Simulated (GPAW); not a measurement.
# Angle-resolved view of the (001) face of hcp Zn (6-atom slab), part 2 of 4

Aim: the bands that angle-resolved photoemission would see on the (001) face of hcp Zn (6-atom slab), and the vacuum level.

GPAW 26.7.0; DFT, PBEsol, PAW datasets of GPAW, plane waves, scalar-relativistic.

So far: Starting point; The crystal that the slab is cut from.

## 3. Relaxing the atoms

System of this step: Zn. The cell holds 6 atoms: 6 Zn. Its edges and angles: a = 2.670 Å, b = 2.670 Å, c = 25.415 Å, α = 90.0°, β = 90.0°, γ = 120.0°. It derives from Zn. How the cell was made: stoichiometric; both faces alike. Regions: L1, 1 atom (1 Zn); L2, 1 atom (1 Zn); L3, 1 atom (1 Zn); mid, 1 atom (1 Zn); rest, 2 atoms (2 Zn). Vacuum lies along c.

The cut or typed positions aren't at rest, and spectra shift with geometry, so the relaxation comes first. 2 atoms are held to stand for the bulk.

run.py reads:

```python
import json
import numpy as np
from ase import Atoms
from ase.parallel import paropen
from gpaw import GPAW, PW, FermiDirac, Mixer, MixerDif, setup_paths
from ase.constraints import FixAtoms
from ase.optimize import BFGS

setup_paths.insert(0, '.')
atoms = Atoms(['Zn', 'Zn', 'Zn', 'Zn', 'Zn', 'Zn'],
              cell=[[2.67, 0.0, 0.0], [-1.335, 2.312288, 0.0], [0.0, 0.0, 25.415]],
              scaled_positions=[[0.333333, 0.666667, 0.744246], [0.666667, 0.333333, 0.646547], [0.333333, 0.666667, 0.548849], [0.666667, 0.333333, 0.451151], [0.333333, 0.666667, 0.353453], [0.666667, 0.333333, 0.255754]],
              pbc=(True, True, True))
params = dict(mode=PW(420),
              xc='PBEsol',
              kpts={'size': (12, 12, 1), 'gamma': True},
              occupations=FermiDirac(0.05),
              nbands=-8,
              maxiter=200,
              txt='gs.txt',
              mixer=Mixer(0.05, 8, 80))
atoms.set_constraint(FixAtoms([2, 3]))
atoms.calc = calc = GPAW(**params)
opt = BFGS(atoms, trajectory='relax.traj', logfile='relax.log')
done = opt.run(fmax=0.03, steps=45)
atoms.get_potential_energy()
ef = calc.get_fermi_level()
nk, ns = len(calc.get_ibz_k_points()), calc.get_number_of_spins()
out = dict(free=atoms.get_potential_energy(force_consistent=True), ef=ef, nel=calc.get_number_of_electrons(), cell=atoms.cell[:], frac=atoms.get_scaled_positions(wrap=False),
           eig=[[calc.get_eigenvalues(k, s) for k in range(nk)] for s in range(ns)], forces=atoms.get_forces(apply_constraint=False), done=bool(done))
out['v'] = calc.get_electrostatic_potential().mean(axis=(0, 1))
with paropen('out.json', 'w') as f:
    json.dump(out, f, default=lambda a: a.tolist())
```

Run with:

```
gpaw-setup -f PBEsol Zn > setup.log
OMP_NUM_THREADS=1 mpirun -n 4 gpaw python run.py > run.log
```

Numbers of over 12 decimals in the logs are rounded to 6 here.

The program printed:

```text
__  _  _
 | _ |_)|_||  |
 |__||  | ||/\| - 26.7.0

units:  Angstrom and eV
cores:  4
OpenMP: True

Versions:

Paths:

Git-hashes:

OMP_NUM_THREADS: 1

Environment variables:
  GPAW_CPUPY:          False
  GPAW_DEBUG:          False
  GPAW_MPI_BACKEND:    cgpaw
  GPAW_MPI_OPTIONS:    None
  GPAW_NO_C_EXTENSION: False
  GPAW_NO_GPU_MPI:     False
  GPAW_TRACE:          False
  GPAW_USE_GPUS:       False

Input parameters:
  mode=PW(ecut=420.0),
  kpts=MonkhorstPack(size=(12, 12, 1), gamma=True),
  maxiter=200,
  mixer=Pulay(name='pulay', nmaxold=8, beta=0.05, weight=80, sigma=0.015, g_ss=None),
  nbands=-8,
  occupations=Occupations(name='fermi-dirac', width=0.05, fixmagmom=False),
  xc=XC(name='PBEsol')

Diagonalizing LCAO Hamiltonian
Converting LCAO to pw mode

        Zn

          Zn

        Zn

          Zn

        Zn

          Zn

Atoms  # Å, Bohr magnetons
|   | symbol |         x |        y |         z |    initial magnetic moments |
|---|--------|-----------|----------|-----------|-----------------------------|
| 0 |     Zn | -0.000001 | 1.541526 | 18.915012 | ( 0.0000,  0.0000,  0.0000) |
| 1 |     Zn |  1.335001 | 0.770762 | 16.431992 | ( 0.0000,  0.0000,  0.0000) |
| 2 |     Zn | -0.000001 | 1.541526 | 13.948997 | ( 0.0000,  0.0000,  0.0000) |
| 3 |     Zn |  1.335001 | 0.770762 | 11.466003 | ( 0.0000,  0.0000,  0.0000) |
| 4 |     Zn | -0.000001 | 1.541526 |  8.983008 | ( 0.0000,  0.0000,  0.0000) |
| 5 |     Zn |  1.335001 | 0.770762 |  6.499988 | ( 0.0000,  0.0000,  0.0000) |

Unit cell  # Å
| periodic |         x |        y |         z |   lengths |     angles |
|----------|-----------|----------|-----------|-----------|------------|
|      yes |  2.670000 | 0.000000 |  0.000000 |  2.670000 |  90.000000 |
|      yes | -1.335000 | 2.312288 |  0.000000 |  2.670000 |  90.000000 |
|      yes |  0.000000 | 0.000000 | 25.415000 | 25.415000 | 119.999998 |

Number of symmetries: 2
Symmetry operations  # r_c * U_cc + t_c -> r_c
|   | kind |            matrix            |
|---|------|------------------------------|
| 0 |  E   |  1, 0, 0,  0, 1, 0,  0, 0, 1 |
| 1 |  i   | -1, 0, 0,  0,-1, 0,  0, 0,-1 |

BZ-sampling:
  Number of BZ points: 144
  Number of IBZ points: 74

  Monkhorst-Pack size: [12, 12, 1]
  Monkhorst-Pack shift: [0.041667, 0.041667, 0.0]

K-points  # in reciprocal-cell coordinates
|     |                                coordinates |     weight |
|-----|--------------------------------------------|------------|
|   0 | ( -0.00000000,  -0.00000000,   0.00000000) | 0.00694444 |
|   1 | ( -0.00000000,   0.08333333,   0.00000000) | 0.01388889 |
|   2 | ( -0.00000000,   0.16666667,   0.00000000) | 0.01388889 |
|   3 | ( -0.00000000,   0.25000000,   0.00000000) | 0.01388889 |
|   4 | ( -0.00000000,   0.33333333,   0.00000000) | 0.01388889 |
|   5 | ( -0.00000000,   0.41666667,   0.00000000) | 0.01388889 |
|   6 | ( -0.00000000,   0.50000000,   0.00000000) | 0.00694444 |
|   7 | (  0.08333333,  -0.41666667,   0.00000000) | 0.01388889 |
|   8 | (  0.08333333,  -0.33333333,   0.00000000) | 0.01388889 |
|   9 | (  0.08333333,  -0.25000000,   0.00000000) | 0.01388889 |
| ... |                                            |            |
|  73 | (  0.50000000,   0.50000000,   0.00000000) | 0.00694444 |

Plane wave coefficients: 3119
Cutoff: 420.0 eV

Spin-components: 1 (collinear spins)
Bands:           44
Projectors:      36
Spin-degeneracy: 2
Datatype:        complex128

  Storage: CPU
  Wave functions: 162_279_040 bytes (40_569_760 per core)
  Projectors: 77_451_360 bytes (19_362_840 per core)

Parallelization:
  kpt:    4
  domain: 1
  band:   1

Density:
  Valence electrons: 72.0
  Components: 1
  Grid points: [ 14  14 125]
  Charge: 0.0  # |e|

Potential:
  Grid points: [ 14  14 125]

species:
  Zn:
    name:    Zinc
    Z:       30.0
    valence: 12
    core:    18
    charge:  0.0  # [|e|]
    compensation charges:
      type: gauss
      rc: 0.37  # [Å]
      lmax: 2
    cutoffs:
      filter: 2.14  # [Å]
      core: 2.28  # [Å]
    projectors
    | kind |    occ | energy [eV] | rcut [Å] |
    |------|--------|-------------|----------|
    |   4s |  2.000 |      -5.996 |    1.286 |
    |   4p |  0.000 |      -1.076 |    1.270 |
    |   3d | 10.000 |     -10.170 |    1.180 |
    |    s |        |      21.215 |    1.286 |
    |    p |        |      26.135 |    1.270 |
    |    d |        |      17.041 |    1.180 |

    Using partial waves for Zn as LCAO basis

Reference energy: -292936.473660  # eV

eigensolver:
  PPCG
  Converge bands: occupied
  niter=2

density mixing:
  Pulay-Mixer
  Linear mixing parameters: 0.05
  Old densities: 8
  Fourier metric: weight=80, sigma=0.015

occupation numbers:
  Fermi-Dirac:
    width: 0.0500  # eV

poisson solver:
  ecut: 3360.0  # eV

xc functional:
  name: PBEsol with 2 nearest neighbor stencil

Initialization done in: 2.708 s

convergence criteria:
- Maximum [total energy] change in last 3 cyles: 0.0005 eV / valence electron
- Maximum integral of absolute [dens]ity change: 0.0001 electrons / valence electron
- Maximum integral of absolute [eigenst]ate change: 4e-08 eV^2 / valence electron
maximum number of iterations: 200

SCF iterations
|iter     |     time |      energy | eigst |  dens |
|---------|----------|-------------|-------|-------|
|iter:   1|       0s |   -9.758535 | +0.68 |       |
|iter:   2|       5s |   -9.664613 | -0.68 | -1.40 |
|iter:   3|      10s |   -9.301258 | -1.37 | -1.43 |
|iter:   4|      15s |   -9.287021 | -1.86 | -1.67 |
|iter:   5|      19s |   -9.338625 | -2.03 | -1.79 |
|iter:   6|      24s |   -9.290944 | -2.65 | -2.12 |
|iter:   7|      29s |   -9.287760 | -2.53 | -2.41 |
|iter:   8|      33s |   -9.283755c| -3.18 | -2.69 |
|iter:   9|      38s |   -9.283792c| -3.67 | -3.21 |
|iter:  10|      43s |   -9.284015c| -4.08 | -3.31 |
|iter:  11|      47s |   -9.283931c| -4.29 | -3.38 |
|iter:  12|      52s |   -9.283929c| -4.76 | -3.81 |
|iter:  13|      56s |   -9.283937c| -4.83 | -4.17c|
|iter:  14|      61s |   -9.283938c| -5.25 | -4.36c|
|iter:  15|      65s |   -9.283938c| -5.54 | -4.74c|
|iter:  16|      70s |   -9.283939c| -5.80 | -4.83c|
|iter:  17|      75s |   -9.283939c| -6.16 | -5.11c|
|iter:  18|      79s |   -9.283939c| -6.49 | -5.18c|
|iter:  19|      84s |   -9.283939c| -6.67 | -5.23c|
|iter:  20|      89s |   -9.283939c| -7.01 | -5.39c|
|iter:  21|      91s |   -9.283939c| -7.95c| -5.57c|

Converged in 21 steps
SCF loop duration: 95.018 s (4.525 s/step)
Energy contributions relative to reference atoms: (reference = -292936.473660)

Energy contributions:
[...]
Entropy:          -0.011967
  Spinorbit:         0.000000
  ----------------------------
  Free energy:      -9.311998
  Extrapolated:     -9.306014

dipole moment: (-0.000007, -0.000013, -0.000139)  # |e|*Ang

Fermi level: 2.146
Eigenvalues  # (at kpt = [-0.000, -0.000, 0.000])
| band index |      eig [eV] | occ [0-2] |
|------------|---------------|-----------|
[...]
|        ... |               |           |
[...]
No gap
No difference between direct/indirect transitions

Forces  # eV/Ang
|        x |        y |        z |
|----------|----------|----------|
[...]
Force computation time: 0.454  # s

[...]
Zn

          Zn

Atoms  # Å, Bohr magnetons
|   | symbol |         x |        y |         z |    initial magnetic moments |
|---|--------|-----------|----------|-----------|-----------------------------|
[...]
| 4 |     Zn | -0.000003 | 1.541528 |  9.167954 | ( 0.0000,  0.0000,  0.0000) |
| 5 |     Zn |  1.335005 | 0.770759 |  6.855868 | ( 0.0000,  0.0000,  0.0000) |

Unit cell  # Å
| periodic |         x |        y |         z |   lengths |     angles |
|----------|-----------|----------|-----------|-----------|------------|
|      yes |  2.670000 | 0.000000 |  0.000000 |  2.670000 |  90.000000 |
|      yes | -1.335000 | 2.312288 |  0.000000 |  2.670000 |  90.000000 |
|      yes |  0.000000 | 0.000000 | 25.415000 | 25.415000 | 119.999998 |

Initialization done in: 0.690 s

convergence criteria:
- Maximum [total energy] change in last 3 cyles: 0.0005 eV / valence electron
- Maximum integral of absolute [dens]ity change: 0.0001 electrons / valence electron
- Maximum integral of absolute [eigenst]ate change: 4e-08 eV^2 / valence electron
maximum number of iterations: 200

SCF iterations
|iter     |     time |      energy | eigst |  dens |
|---------|----------|-------------|-------|-------|
|iter:   1|     332s |  -39.846713 | +1.04 |       |
|iter:   2|     337s |  -13.070833 | +0.98 | -0.81 |
|iter:   3|     341s |  -10.104320 | -0.41 | -1.28 |
|iter:   4|     346s |   -9.641885 | -1.50 | -1.54 |
|iter:   5|     350s |   -9.414504 | -1.75 | -1.75 |
|iter:   6|     355s |   -9.340612 | -1.69 | -2.02 |
|iter:   7|     359s |   -9.331367 | -2.63 | -2.47 |
[...]
|iter:  12|     382s |   -9.327861c| -4.66 | -3.52 |
|iter:  13|     387s |   -9.327888c| -4.91 | -3.74 |
[...]
|iter:  16|     401s |   -9.327893c| -6.54 | -4.82c|
|iter:  17|     405s |   -9.327893c| -6.90 | -4.85c|
|iter:  18|     410s |   -9.327893c| -7.20 | -4.95c|
|iter:  19|     413s |   -9.327893c| -7.59c| -5.11c|

Converged in 19 steps
SCF loop duration: 84.986 s (4.473 s/step)
Energy contributions relative to reference atoms: (reference = -292936.473660)

Energy contributions:
  Kinetic:         -16.389262
  Coulomb:          25.171014
  Zero:             -0.147418
  External:          0.000000
  Xc:              -17.956145
  Entropy:          -0.012164
  Spinorbit:         0.000000
  ----------------------------
  Free energy:      -9.333975
  Extrapolated:     -9.327893

dipole moment: (-0.000008, -0.000014, -0.000154)  # |e|*Ang

Fermi level: 2.068
Eigenvalues  # (at kpt = [-0.000, -0.000, 0.000])
| band index |      eig [eV] | occ [0-2] |
|------------|---------------|-----------|
[...]
|        ... |               |           |
[...]
No gap
No difference between direct/indirect transitions

Forces  # eV/Ang
|        x |        y |        z |
|----------|----------|----------|
[...]
|  0.00000 | -0.00000 |  0.09704 |  # Zn   4
| -0.00000 |  0.00000 | -0.07738 |  # Zn   5

Force computation time: 0.490  # s

        Zn

          Zn

        Zn

          Zn

        Zn

          Zn

Atoms  # Å, Bohr magnetons
|   | symbol |         x |        y |         z |    initial magnetic moments |
|---|--------|-----------|----------|-----------|-----------------------------|
| 0 |     Zn | -0.000005 | 1.541529 | 18.590017 | ( 0.0000,  0.0000,  0.0000) |
| 1 |     Zn |  1.335003 | 0.770761 | 16.236590 | ( 0.0000,  0.0000,  0.0000) |
| 2 |     Zn | -0.000001 | 1.541526 | 13.948997 | ( 0.0000,  0.0000,  0.0000) |
| 3 |     Zn |  1.335001 | 0.770762 | 11.466003 | ( 0.0000,  0.0000,  0.0000) |
| 4 |     Zn | -0.000003 | 1.541527 |  9.178410 | ( 0.0000,  0.0000,  0.0000) |
| 5 |     Zn |  1.335005 | 0.770759 |  6.824983 | ( 0.0000,  0.0000,  0.0000) |

Unit cell  # Å
| periodic |         x |        y |         z |   lengths |     angles |
|----------|-----------|----------|-----------|-----------|------------|
|      yes |  2.670000 | 0.000000 |  0.000000 |  2.670000 |  90.000000 |
|      yes | -1.335000 | 2.312288 |  0.000000 |  2.670000 |  90.000000 |
|      yes |  0.000000 | 0.000000 | 25.415000 | 25.415000 | 119.999998 |

Initialization done in: 0.708 s

convergence criteria:
- Maximum [total energy] change in last 3 cyles: 0.0005 eV / valence electron
- Maximum integral of absolute [dens]ity change: 0.0001 electrons / valence electron
- Maximum integral of absolute [eigenst]ate change: 4e-08 eV^2 / valence electron
maximum number of iterations: 200

SCF iterations
|iter     |     time |      energy | eigst |  dens |
|---------|----------|-------------|-------|-------|
|iter:   1|     419s |   -9.438671 | -1.11 |       |
|iter:   2|     423s |   -9.394503 | -2.14 | -2.10 |
|iter:   3|     428s |   -9.337861 | -1.71 | -2.21 |
|iter:   4|     433s |   -9.336164 | -3.03 | -2.70 |
|iter:   5|     438s |   -9.332072c| -2.64 | -2.80 |
|iter:   6|     442s |   -9.332112c| -3.54 | -3.22 |
|iter:   7|     447s |   -9.331484c| -3.94 | -3.43 |
|iter:   8|     452s |   -9.331548c| -4.15 | -3.61 |
|iter:   9|     456s |   -9.331515c| -4.69 | -3.49 |
|iter:  10|     461s |   -9.331425c| -4.29 | -3.65 |
|iter:  11|     466s |   -9.331427c| -5.39 | -4.09c|
|iter:  12|     471s |   -9.331424c| -5.58 | -4.20c|
|iter:  13|     476s |   -9.331424c| -6.49 | -4.63c|
|iter:  14|     480s |   -9.331423c| -6.79 | -4.70c|
|iter:  15|     485s |   -9.331424c| -6.87 | -4.79c|
|iter:  16|     489s |   -9.331424c| -7.64c| -5.45c|

Converged in 16 steps
SCF loop duration: 74.641 s (4.665 s/step)
Energy contributions relative to reference atoms: (reference = -292936.473660)

Energy contributions:
  Kinetic:         -16.706172
  Coulomb:          25.344856
  Zero:             -0.146792
  External:          0.000000
  Xc:              -17.817167
  Entropy:          -0.012297
  Spinorbit:         0.000000
  ----------------------------
  Free energy:      -9.337572
  Extrapolated:     -9.331424

dipole moment: (-0.000002, -0.000004, -0.000040)  # |e|*Ang

Fermi level: 2.083
Eigenvalues  # (at kpt = [-0.000, -0.000, 0.000])
| band index |      eig [eV] | occ [0-2] |
|------------|---------------|-----------|
[...]
|        ... |               |           |
[...]
|         36 |        -0.636 |     2.000 |
|         37 |         1.893 |     1.956 |
|         38 |         4.231 |     0.000 |
|         39 |         5.694 |     0.000 |
|         40 |         6.084 |     0.000 |
|         41 |         7.561 |     0.000 |
|         42 |         7.727 |     0.000 |
|         43 |        10.119 |     0.000 |

No gap
No difference between direct/indirect transitions

Forces  # eV/Ang
|        x |        y |        z |
|----------|----------|----------|
|  0.00000 | -0.00000 |  0.00843 |  # Zn   0
| -0.00000 |  0.00000 |  0.00374 |  # Zn   1
| -0.00000 |  0.00000 | -0.31516 |  # Zn   2
|  0.00000 | -0.00000 |  0.31516 |  # Zn   3
|  0.00000 | -0.00000 | -0.00374 |  # Zn   4
| -0.00000 |  0.00000 | -0.00843 |  # Zn   5

Force computation time: 0.488  # s

timing:  # [seconds]
  Total:  496.606  # ━━━━━━━━━━━━━━━━━━━━━━━━━━━━━━━━━━━━━━━━━━━━━━━━━━━━━━━━
  Init:     2.256  # ╸
  SCF:    486.033  # ━━━━━━━━━━━━━━━━━━━━━━━━━━━━━━━━━━━━━━━━━━━━━━━━━━━━━━━
  Forces:   3.335  # ╸
  Move:     4.216  # ╸

Max RSS: 253.914  # MiB
```

Run time: 8.3 min. Hardware: 4 MPI ranks of Arm Neoverse V1, shared host.

Step by step:

```csv
step,energy less that of the first step (eV),largest force (eV/Å)
1,0.0000,0.1365
2,-0.0005,0.1333
3,-0.0180,0.1236
4,-0.0209,0.1955
5,-0.0221,0.1934
6,-0.0440,0.0970
7,-0.0475,0.0084
```

The atoms that moved most (Å):

```csv
atom,dx,dy,dz,length
Zn1,0.000,0.000,-0.325,0.325
Zn6,0.000,0.000,0.325,0.325
Zn5,0.000,0.000,0.195,0.195
Zn2,0.000,0.000,-0.195,0.195
```

The relaxed structure:

```xyz
6
Lattice="2.6700 0.0000 0.0000 -1.3350 2.3123 0.0000 0.0000 0.0000 25.4150" Properties=species:S:1:pos:R:3
Zn    0.0000    1.5415   18.5900
Zn    1.3350    0.7708   16.2366
Zn    0.0000    1.5415   13.9490
Zn    1.3350    0.7708   11.4660
Zn    0.0000    1.5415    9.1784
Zn    1.3350    0.7708    6.8250
```

Numbers from this step:

| Quantity | Value |
| --- | --- |
| free energy | -9.338 eV |
| Fermi energy | 2.083 eV |
| work function, upper face | 4.164 eV |
| work function, lower face | 4.164 eV |

The relaxation ends 7.9 meV an atom lower, with a reported largest force of 0.0084 eV/Å.

[end of part 2 of 4]

[Logs are printed without paths, hosts, clocks, repeated set-up lines and the standing remarks that a program may print on its own settings, such as how far it seeks lower states.]

[Hosts, paths, dates, database ids (printed as entryN), source tags and the programs' standing remarks are cut or masked in the printed files.]

[Maps of the electrostatic potential energy from the unnamed code leave out the sawtooth potential of an applied field or a dipole correction, so their vacuum need not be flat; work functions include it.]
